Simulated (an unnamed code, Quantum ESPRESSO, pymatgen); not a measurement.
**How much do settings and programs move the PBE cell of Al2O3 (corundum)?**

The experiment: a structure determination of Al2O3 (corundum) (doi:10.1107/S1600576714003379, 2014; from the Crystallography Open Database) gives coordinates of symmetry R-3c and, in the standard setting, a = 4.7582 Å, c = 12.9897 Å, at 298 K. The entry comes from a compilation or from a paper whose title names another subject. Of 10 other database entries left by a screen for date, conditions and known doubts (one for each paper, copies merged, outliers from papers on other subjects dropped), 10 agree within 0.3 % on the edges; their volumes differ by -0.2 to +0.5 %. An edge of 4.76026 Å at 300 K is reported in pmc:8703277. The database also has entries of this formula in Pna2_1 and C2/m, which weren't examined. The calculations give a static lattice, without the thermal and zero-point expansion that the measured cell holds, so a cell somewhat smaller than measured can be the better one. Before PBE is judged against this, how far do numerical settings and the program move its result?

Method: plane-wave DFT, scalar-relativistic, without spin-orbit coupling; levels PBE, program as each step says, in the unnamed code.

## Step 1: Set-up

Symmetry: R-3c, No. 167, trigonal system. The conventional cell has a = 4.758 Å, b = 4.758 Å, c = 12.990 Å, α = 90.00°, β = 90.00°, γ = 120.00°. Al has 6 O at 1.85 to 1.97 Å nearest. Nearest to O lie 4 Al at 1.85 to 1.97 Å. Farther neighbours and most contacts between anions are not listed.

Coordinates:

```cif
data_structure
_symmetry_space_group_name_H-M 'R-3c:H'
_symmetry_Int_Tables_number 167
_cell_length_a 4.7582
_cell_length_b 4.7582
_cell_length_c 12.9897
_cell_angle_alpha 90.000
_cell_angle_beta 90.000
_cell_angle_gamma 120.000
_cell_volume 254.69
loop_
_atom_site_label
_atom_site_type_symbol
_atom_site_symmetry_multiplicity
_atom_site_Wyckoff_symbol
_atom_site_fract_x
_atom_site_fract_y
_atom_site_fract_z
_atom_site_occupancy
Al1 Al 12 c 0.33333 0.66667 0.01896 1
O1 O 18 e 0.30621 0.00000 0.25000 1
```

## Step 2: PBE, the base run

The work starts with PBE at the base settings of this series. The cutoff is 420 eV.

input.yaml

```yaml
crystal:
  lattice:
    - [2.379076, 1.373560169, 4.3299]
    - [-2.379076, 1.373560169, 4.3299]
    - [0.0, -2.747120338, 4.3299]
  atoms:
    - { symbol: Al, position: [0.35229, 0.35229, 0.35229] }
    - { symbol: Al, position: [0.14771, 0.14771, 0.14771] }
    - { symbol: Al, position: [0.64771, 0.64771, 0.64771] }
    - { symbol: Al, position: [0.85229, 0.85229, 0.85229] }
    - { symbol: O, position: [0.55621, 0.94379, 0.25] }
    - { symbol: O, position: [0.25, 0.55621, 0.94379] }
    - { symbol: O, position: [0.94379, 0.25, 0.55621] }
    - { symbol: O, position: [0.44379, 0.05621, 0.75] }
    - { symbol: O, position: [0.75, 0.44379, 0.05621] }
    - { symbol: O, position: [0.05621, 0.75, 0.44379] }
kpoints:
  mp_grid: { grid: [7, 7, 7] }
scf:
  occupations: { method: fermi_dirac, width: 0.05 }
hamiltonian:
  xc: pbe
  pseudopotentials: { kind: paw, paw: { folder: soft_1 } }
relax:
  f_tol: 0.01
  max_steps: 60
  cell: { stress_tol: 0.02 }
output:
  forces: true
  stress: true
  write_density: true
  write_potential: true
  elf: true
  volumetric_format: npy
```

Started as:

```console
$ dft run input.yaml --threads 8 --pin off --max-ram 16384MiB --backend cpu --events-out ev --progress --plain --runs-dir out
```

Numbers of over 12 decimals in the logs are rounded to 6 here.

Output:

```text
Engine: dft, aarch64-unknown-linux-gnu
Pseudopotentials: kind: paw
Pseudopotential: Al, paw, valence charge 3, recommended cutoff 420 eV (normal), soft_1/Al.paw
Pseudopotential: O, paw, valence charge 6, recommended cutoff 420 eV (normal), soft_1/O.paw
Functional definition: PBE
  parameter kappa = 0.804
  parameter beta = 0.066725
  exchange = pbe_x(kappa = kappa, mu = beta*pi^2/3)
  correlation = pbe_c(beta = beta)
Crystal: 10 atoms, lattice volume = 84.896 Å³
Basis set: ecut = 420 eV, 1653 PW (Γ), exchange–correlation on 72×72×72 points (8 copies of the dense FFT grid, shifted against one another)
Bands: 34, of which v1, the nominal top of the filled ones, is band 24 counted from 1 (23 counted from 0)
Symmetry: 12 space group operations
Space group: R-3c (ITA 167), of the structure as read, at distance tolerance 4.4e-5 Å
k-points: 44 of 343
Non-local potential: Al, projectors of the file, l = 0: 2, l = 1: 2, l = 2: 1
Non-local potential: O, projectors of the file, l = 0: 2, l = 1: 2, l = 2: 1
PAW form: soft (Blöchl's): semilocal exchange-correlation on the pseudo side does not see the compensation charge
PAW one-centre angular grid: Al, 110 points (default); XC on 64 Gauss nodes
PAW one-centre angular grid: O, 110 points (default); XC on 64 Gauss nodes
Initial density: superposition of atomic densities (chi_scale 0.1, normalization cell, long waves kept (reshape's long-wave potential 0.00 eV rms))
Initial wavefunctions: pseudopotential atomic-orbital guess
Functional: x = pbe(κ = 0.804, μ = 0.219515), c = pbe(β = 0.066725)
SCF iter   1: F=—  HF=-5573.290818 eV  |F-HF|=—  |Δ(HF+E_count)|=         —  Δρ=1.32e-1  dr2=1.38e1  ethr=3.10e-3  ⟨swp⟩=7.0  Hψ=7286  notcnv=0  defer=13
preconditioner: auto → Resta (q_TF=auto, 2.481 Å⁻¹)  ε∞=3.3  [insulator: Δε(μ)=7.242 eV  Ē_g=18.515 eV  σ=0.050 eV  W_gap=1.00  n_scr=20 (ndim 8)  ℏωp=27.9 eV  f_vac=0.000  D(μ)=0.00/eV (n_scr^D=0)  ε∞_Penn≈3.3]
SCF iter   2: F=—  HF=-5569.690642 eV  |F-HF|=—  |Δ(HF+E_count)|=    3.60e0  Δρ=4.29e-2  dr2=7.74e-1  ethr=3.10e-3  ⟨swp⟩=3.0  Hψ=3394  notcnv=0  defer=170
SCF iter   3: F=—  HF=-5569.595263 eV  |F-HF|=—  |Δ(HF+E_count)|=   9.54e-2  Δρ=2.22e-2  dr2=2.33e-1  ethr=1.61e-3  ⟨swp⟩=1.6  Hψ=1398  notcnv=0  defer=170
SCF iter   4: F=—  HF=-5569.593354 eV  |F-HF|=—  |Δ(HF+E_count)|=   1.91e-3  Δρ=1.48e-3  dr2=9.70e-4  ethr=4.85e-4  ⟨swp⟩=3.0  Hψ=2643  notcnv=0  defer=170
SCF iter   5: F=—  HF=-5569.594819 eV  |F-HF|=—  |Δ(HF+E_count)|=   1.46e-3  Δρ=2.01e-4  dr2=4.07e-5  ethr=2.02e-6  ⟨swp⟩=2.1  Hψ=2417  notcnv=0  defer=170
SCF iter   6: F=—  HF=-5569.594867 eV  |F-HF|=—  |Δ(HF+E_count)|=   4.81e-5  Δρ=4.92e-5  dr2=2.28e-6  ethr=8.48e-8  ⟨swp⟩=2.0  Hψ=2487  notcnv=0  defer=170
SCF iter   7: F=-5569.594869 eV  HF=-5569.594869 eV  |F-HF|=1.81e-8  |Δ(HF+E_count)|=   2.22e-6  Δρ=5.64e-6  dr2=1.80e-8  ethr=2.08e-10  ⟨swp⟩=6.1  Hψ=8934  notcnv=0
SCF 1 converged in 7 iterations: F = -5569.594869 eV  dr2 = 1.80e-8
  greatest PAW one-centre occupation: 0.858 electrons in one spin orbital (limit 2), on the O atom at site 9 (counted from 0), in its partial waves of l = 0
relax step   1: F+E_penalty+E_count = -5569.59486888 eV  Δ(F+E_penalty+E_count) = +0.000e0 eV  max|allowed force component| = 5.643e-2 eV/Å  Δτ_max = 0.0000 Å  P = +7.628 GPa  Ω = 84.896 Å³  (7 SCF iters, dr2 threshold 1.00e-7 eV, accepted)
[... from here on, the SCF cycles and remarks between the steps are left out ...]
relax step   2: F+E_penalty+E_count = -5569.63282076 eV  Δ(F+E_penalty+E_count) = -3.795e-2 eV  max|allowed force component| = 2.007e-2 eV/Å  Δτ_max = 0.0026 Å  P = +4.173 GPa  Ω = 86.018 Å³  energy of the carried Pulay correction = -3.458e-3 eV  (5 SCF iters, dr2 threshold 1.00e-6 eV, accepted)
relax step   3: F+E_penalty+E_count = -5569.64754257 eV  Δ(F+E_penalty+E_count) = -1.472e-2 eV  max|allowed force component| = 1.264e-2 eV/Å  Δτ_max = 0.0014 Å  P = +0.187 GPa  Ω = 87.413 Å³  energy of the carried Pulay correction = -7.694e-3 eV  (5 SCF iters, dr2 threshold 1.00e-6 eV, accepted)
relax step   4: F+E_penalty+E_count = -5569.64741180 eV  Δ(F+E_penalty+E_count) = +1.308e-4 eV  max|allowed force component| = 7.208e-3 eV/Å  Δτ_max = 0.0005 Å  P = +0.008 GPa  Ω = 87.480 Å³  energy of the carried Pulay correction = -7.895e-3 eV  (4 SCF iters, dr2 threshold 1.05e-7 eV, accepted)
relax step   5: F+E_penalty+E_count = -5569.64740306 eV  Δ(F+E_penalty+E_count) = +8.741e-6 eV  max|allowed force component| = 1.679e-3 eV/Å  Δτ_max = 0.0005 Å  P = -0.001 GPa  Ω = 87.484 Å³  energy of the carried Pulay correction = -7.908e-3 eV  (4 SCF iters, dr2 threshold 1.31e-9 eV, accepted)
relax step   6: F+E_penalty+E_count = -5569.64740877 eV  Δ(F+E_penalty+E_count) = -5.705e-6 eV  max|allowed force component| = 7.787e-5 eV/Å  Δτ_max = 0.0001 Å  P = +0.000 GPa  Ω = 87.483 Å³  energy of the carried Pulay correction = -7.904e-3 eV  (3 SCF iters, dr2 threshold 5.03e-9 eV, accepted)
relax step   7: F+E_penalty+E_count = -5569.65712292 eV  Δ(F+E_penalty+E_count) = -9.714e-3 eV  max|allowed force component| = 1.409e-4 eV/Å  Δτ_max = 0.0000 Å  P = +0.218 GPa  Ω = 87.483 Å³  stress off target by 2.20e-1 GPa  SCF on the basis re-selected at this cell (its energy is not comparable with the rows above)  (6 SCF iters)
relax step   8: F+E_penalty+E_count = -5569.65693886 eV  Δ(F+E_penalty+E_count) = +1.841e-4 eV  max|allowed force component| = 3.886e-5 eV/Å  Δτ_max = 0.0000 Å  P = +0.006 GPa  Ω = 87.563 Å³  energy of the carried Pulay correction = -2.397e-4 eV  (4 SCF iters, dr2 threshold 1.21e-7 eV, accepted)
relax step   9: F+E_penalty+E_count = -5569.65721420 eV  Δ(F+E_penalty+E_count) = -2.753e-4 eV  max|allowed force component| = 2.917e-5 eV/Å  Δτ_max = 0.0000 Å  P = +0.009 GPa  Ω = 87.563 Å³  stress off target by 8.69e-3 GPa  SCF on the basis re-selected at this cell (its energy is not comparable with the rows above)  (5 SCF iters)
basis re-selected at this cell: Δ(F+E_penalty+E_count) = -2.753e-4 eV, ΔP = +0.003 GPa vs the last step (what re-selecting the basis moved, of the pressure what is left beyond the Pulay correction that the steps carried, after the strain that the cell walked since its last selection, with what the two solves' SCF thresholds leave and, on support functions, any second-order correction that the steps lacked; it is no m [...]
SCF converged after 5 iterations
Free energy (F): -5569.657214 eV
Harris-Foulkes:  -5569.657214 eV  (|F-HF|=1.82e-12)
Internal energy: -5569.657214 eV  (E = F + TS)
E sigma→0 (E₀):  -5569.657214 eV
Fermi energy:    10.337631 eV
--- Per-component energies (eV) ---
  E_band       = 51.364643
  E_kinetic    = 1136.527213
  E_local      = -1991.129676  (includes V_loc(G=0)·N_el)
  E_nonlocal   = 350.109871
  E_hartree    = 756.592922
  E_xc         = -590.893650
  E_vxc        = -679.340489  (∫ρ·V_xc dr)
  E_paw        = -2857.085490  (= ΣΔE_a)
  E_vpaw       = -277.992921  (= ΣTr[D̂ρ^β])
  E_aug_tail   = 0.004746  (compensation charges beyond the density's cutoff)
  E_ewald      = -2373.783149
  E_smearing   = -0.000000  (= −TS)
  E_closure    = 0.000000  (closes the sum)
  Σ components = -5569.657214   (vs F -5569.657214, Δ=0.00e0)
--- Forces (eV/Å), atoms counted from 1 ---
  atom   1  Al     0.00000000    -0.00000000     0.00001077
  atom   2  Al     0.00000000    -0.00000000    -0.00001077
  atom   3  Al    -0.00000000     0.00000000    -0.00001077
  atom   4  Al    -0.00000000     0.00000000     0.00001077
  atom   5  O     -0.00002917    -0.00000000    -0.00000000
  atom   6  O      0.00001459    -0.00002526    -0.00000000
  atom   7  O      0.00001459     0.00002526    -0.00000000
  atom   8  O      0.00002917     0.00000000     0.00000000
  atom   9  O     -0.00001459     0.00002526     0.00000000
  atom  10  O     -0.00001459    -0.00002526     0.00000000
  max |Σ_I F_I| component: 2.31e-18 eV/Å
--- Stress (GPa, compression-positive) ---
        0.008687      -0.000000      -0.000000
       -0.000000       0.008687       0.000000
       -0.000000       0.000000       0.008191
  P = ⅓ Tr σ = 0.0085 GPa (0.085 kbar)
--- Band table (eV; the first three rows and the last of 44) ---
  k-point 0: bands = [... 20 lower, 6.8666, 7.2956, 7.2956, 7.3266, 13.1860, 16.2616, 17.7282, 18.6246, ... 6 higher]
  k-point 1: bands = [... 20 lower, 6.7138, 7.0399, 7.2723, 7.2953, 13.6673, 16.6334, 17.4041, 18.3856, ... 6 higher]
  k-point 2: bands = [... 20 lower, 6.5747, 6.8680, 7.1607, 7.1983, 14.7397, 16.9873, 17.3376, 17.7368, ... 6 higher]
  k-point 43: bands = [... 20 lower, 6.7585, 6.7601, 6.8900, 6.9379, 15.8710, 16.1014, 18.0412, 18.1974, ... 6 higher]
--- Relaxed structure (7 steps of the walk, 7 accepted, 2 SCFs on fresh bases) ---
  F+E_penalty+E_count = -5569.65721420 eV   max|allowed force component| = 2.917e-5 eV/Å   (the final SCF, on the basis selected at the relaxed cell)
  cell:  # Å, volume = 87.5627 Å³
    - [2.403994, 1.387946, 4.373829]
    - [-2.403994, 1.387946, 4.373829]
    - [0, -2.775893, 4.373829]
  atoms:
    - { symbol: Al, position: [0.352127, 0.352127, 0.352127] }
    - { symbol: Al, position: [0.147873, 0.147873, 0.147873] }
    - { symbol: Al, position: [0.647873, 0.647873, 0.647873] }
    - { symbol: Al, position: [0.852127, 0.852127, 0.852127] }
    - { symbol: O, position: [0.556157, 0.943843, 0.250000] }
    - { symbol: O, position: [0.250000, 0.556157, 0.943843] }
    - { symbol: O, position: [0.943843, 0.250000, 0.556157] }
    - { symbol: O, position: [0.443843, 0.056157, 0.750000] }
    - { symbol: O, position: [0.75, 0.443843, 0.056157] }
    - { symbol: O, position: [0.056157, 0.750000, 0.443843] }
```

Run time: 9 s. Hardware: 8 threads of Arm Neoverse V1, shared host; peak memory 0.53 GiB.

Step by step:

```tsv
step	energy less that of the first step (eV)	largest force component (eV/Å)	pressure (GPa)	volume (Å³)
1	0.0000	0.0564	7.63	84.90
2	-0.0380	0.0201	4.17	86.02
3	-0.0527	0.0126	0.19	87.41
4	-0.0525	0.0072	0.01	87.48
5	-0.0525	0.0017	0.00	87.48
6	-0.0525	0.0001	0.00	87.48
7*	-0.0623	0.0001	0.22	87.48
8	-0.0621	0.0000	0.01	87.56
9*	-0.0623	0.0000	0.01	87.56
```

Relaxation steps marked * repeat the geometry before them on a plane-wave basis chosen anew for their cell, so energy and pressure can jump there.

Forces are held to the 12 operations that the run works with; a distortion that breaks them can't arise in this run.

```tsv
conventional cell, symmetrised	before	after	change
a (Å)	4.758	4.808	+1.0 %
b (Å)	4.758	4.808	+1.0 %
c (Å)	12.990	13.121	+1.0 %
volume (Å³/atom)	8.49	8.76	+3.1 %
```

Final coordinates:

```xyz
10
Lattice="2.4040 1.3879 4.3738 -2.4040 1.3879 4.3738 0.0000 -2.7759 4.3738" Properties=species:S:1:pos:R:3 pbc="T T T"
Al    0.0000    0.0000    4.6204
Al    0.0000    0.0000    1.9403
Al    0.0000    0.0000    8.5011
Al    0.0000    0.0000   11.1812
O    -0.9320    1.3879    7.6542
O    -0.7360   -1.5011    7.6542
O     1.6680    0.1132    7.6542
O     0.9320   -1.3879    5.4673
O     0.7360    1.5011    5.4673
O    -1.6680   -0.1132    5.4673
```

Conventional cell: a = 4.8080 Å (+1.05 %), c = 13.1215 Å (+1.01 %); volume 8.756 Å³ an atom.

PBE: volume error +3.1 %.

## Step 3: PBE, k-mesh 4×4×4

This run takes the base input with another k-mesh, to see whether the cell has converged in Brillouin-zone sampling.

input.yaml, as its differences from that of step 2:

```diff
@@ -17,3 +17,3 @@
 kpoints:
-  mp_grid: { grid: [7, 7, 7] }
+  mp_grid: { grid: [4, 4, 4] }
 scf:
@@ -30,5 +30 @@
   stress: true
-  write_density: true
-  write_potential: true
-  elf: true
-  volumetric_format: npy
```

Output:

```text
[...]
Crystal: 10 atoms, lattice volume = 84.896 Å³
Basis set: ecut = 420 eV, 1653 PW (Γ), exchange–correlation on 72×72×72 points (8 copies of the dense FFT grid, shifted against one another)
Bands: 34, of which v1, the nominal top of the filled ones, is band 24 counted from 1 (23 counted from 0)
Symmetry: 12 space group operations
[...]
k-points: 13 of 64
[...]
- { symbol: Al, position: [0.647874, 0.647874, 0.647874] }
    - { symbol: Al, position: [0.852126, 0.852126, 0.852126] }
    - { symbol: O, position: [0.556158, 0.943842, 0.250000] }
    - { symbol: O, position: [0.25, 0.556158, 0.943842] }
    - { symbol: O, position: [0.943842, 0.250000, 0.556158] }
    - { symbol: O, position: [0.443842, 0.056158, 0.750000] }
    - { symbol: O, position: [0.75, 0.443842, 0.056158] }
    - { symbol: O, position: [0.056158, 0.75, 0.443842] }
[key lines of the parts left out:]
SCF converged after 5 iterations
Free energy (F): -5569.656760 eV
Fermi energy:    10.295203 eV
P = ⅓ Tr σ = 0.0079 GPa (0.079 kbar)
```

Wall time 3.4 s (8 threads); peak memory 0.44 GiB.

Conventional cell: a = 4.8080 Å (+1.05 %), c = 13.1215 Å (+1.01 %); volume 8.756 Å³ an atom.

PBE, k-mesh 4×4×4: volume error +3.1 %, against +3.1 % for PBE; the edges move by 0.00 % at most.

## Step 4: PBE, k-mesh 5×5×5

This run takes the base input with another k-mesh, to see whether the cell has converged in Brillouin-zone sampling.

input.yaml, as its differences from that of step 3:

```diff
@@ -17,3 +17,3 @@
 kpoints:
-  mp_grid: { grid: [4, 4, 4] }
+  mp_grid: { grid: [5, 5, 5] }
 scf:
```

Output:

```text
[...]
Crystal: 10 atoms, lattice volume = 84.896 Å³
Basis set: ecut = 420 eV, 1653 PW (Γ), exchange–correlation on 72×72×72 points (8 copies of the dense FFT grid, shifted against one another)
Bands: 34, of which v1, the nominal top of the filled ones, is band 24 counted from 1 (23 counted from 0)
Symmetry: 12 space group operations
[...]
k-points: 19 of 125
[...]
- { symbol: Al, position: [0.647873, 0.647873, 0.647873] }
    - { symbol: Al, position: [0.852127, 0.852127, 0.852127] }
    - { symbol: O, position: [0.556157, 0.943843, 0.250000] }
    - { symbol: O, position: [0.250000, 0.556157, 0.943843] }
    - { symbol: O, position: [0.943843, 0.250000, 0.556157] }
    - { symbol: O, position: [0.443843, 0.056157, 0.75] }
    - { symbol: O, position: [0.750000, 0.443843, 0.056157] }
    - { symbol: O, position: [0.056157, 0.75, 0.443843] }
[key lines of the parts left out:]
SCF converged after 5 iterations
Free energy (F): -5569.657243 eV
Fermi energy:    10.312470 eV
P = ⅓ Tr σ = 0.0085 GPa (0.085 kbar)
```

Run time: 4.3 s. Hardware: 8 threads; peak memory 0.47 GiB; 28 s of CPU time.

Conventional cell: a = 4.8080 Å (+1.05 %), c = 13.1215 Å (+1.01 %); volume 8.756 Å³ an atom.

PBE, k-mesh 5×5×5: volume error +3.1 %, against +3.1 % for PBE; the edges move by 0.00 % at most.

## Step 5: PBE, cutoff 600 eV

This run takes the base input with another plane-wave cutoff. Stress converges more slowly with the basis than energy does, so cells feel a low cutoff first.

input.yaml, as its differences from that of step 4:

```diff
@@ -17,3 +17,3 @@
 kpoints:
-  mp_grid: { grid: [5, 5, 5] }
+  mp_grid: { grid: [7, 7, 7] }
 scf:
@@ -30 +30,3 @@
   stress: true
+basis:
+  ecutwfc: 600
```

Output:

```text
[...]
Crystal: 10 atoms, lattice volume = 84.896 Å³
Basis set: ecut = 600 eV, 2861 PW (Γ), exchange–correlation on 90×90×90 points (8 copies of the dense FFT grid, shifted against one another)
Bands: 34, of which v1, the nominal top of the filled ones, is band 24 counted from 1 (23 counted from 0)
Symmetry: 12 space group operations
[...]
k-points: 44 of 343
[...]
- { symbol: Al, position: [0.647868, 0.647868, 0.647868] }
    - { symbol: Al, position: [0.852132, 0.852132, 0.852132] }
    - { symbol: O, position: [0.556164, 0.943836, 0.250000] }
    - { symbol: O, position: [0.250000, 0.556164, 0.943836] }
    - { symbol: O, position: [0.943836, 0.25, 0.556164] }
    - { symbol: O, position: [0.443836, 0.056164, 0.75] }
    - { symbol: O, position: [0.750000, 0.443836, 0.056164] }
    - { symbol: O, position: [0.056164, 0.75, 0.443836] }
[key lines of the parts left out:]
SCF converged after 4 iterations
Free energy (F): -5569.676847 eV
Fermi energy:    10.337918 eV
P = ⅓ Tr σ = -0.0000 GPa (-0.000 kbar)
```

It took 7.8 s on 8 threads; peak memory 0.68 GiB.

Conventional cell: a = 4.8081 Å (+1.05 %), c = 13.1209 Å (+1.01 %); volume 8.756 Å³ an atom.

PBE, cutoff 600 eV: volume error +3.1 %, against +3.1 % for PBE; the edges move by 0.00 % at most.

(Continued in part 2 of 2.)

[Logs are printed without paths, hosts, clocks, repeated set-up lines and the standing remarks that a program may print on its own settings, such as how far it seeks lower states.]

[Hosts, paths, dates, database ids (printed as entryN), source tags and the programs' standing remarks are cut or masked in the printed files.]

[Quantum ESPRESSO's closing line is left out.]

[This study's Quantum ESPRESSO runs used version 7.5.]
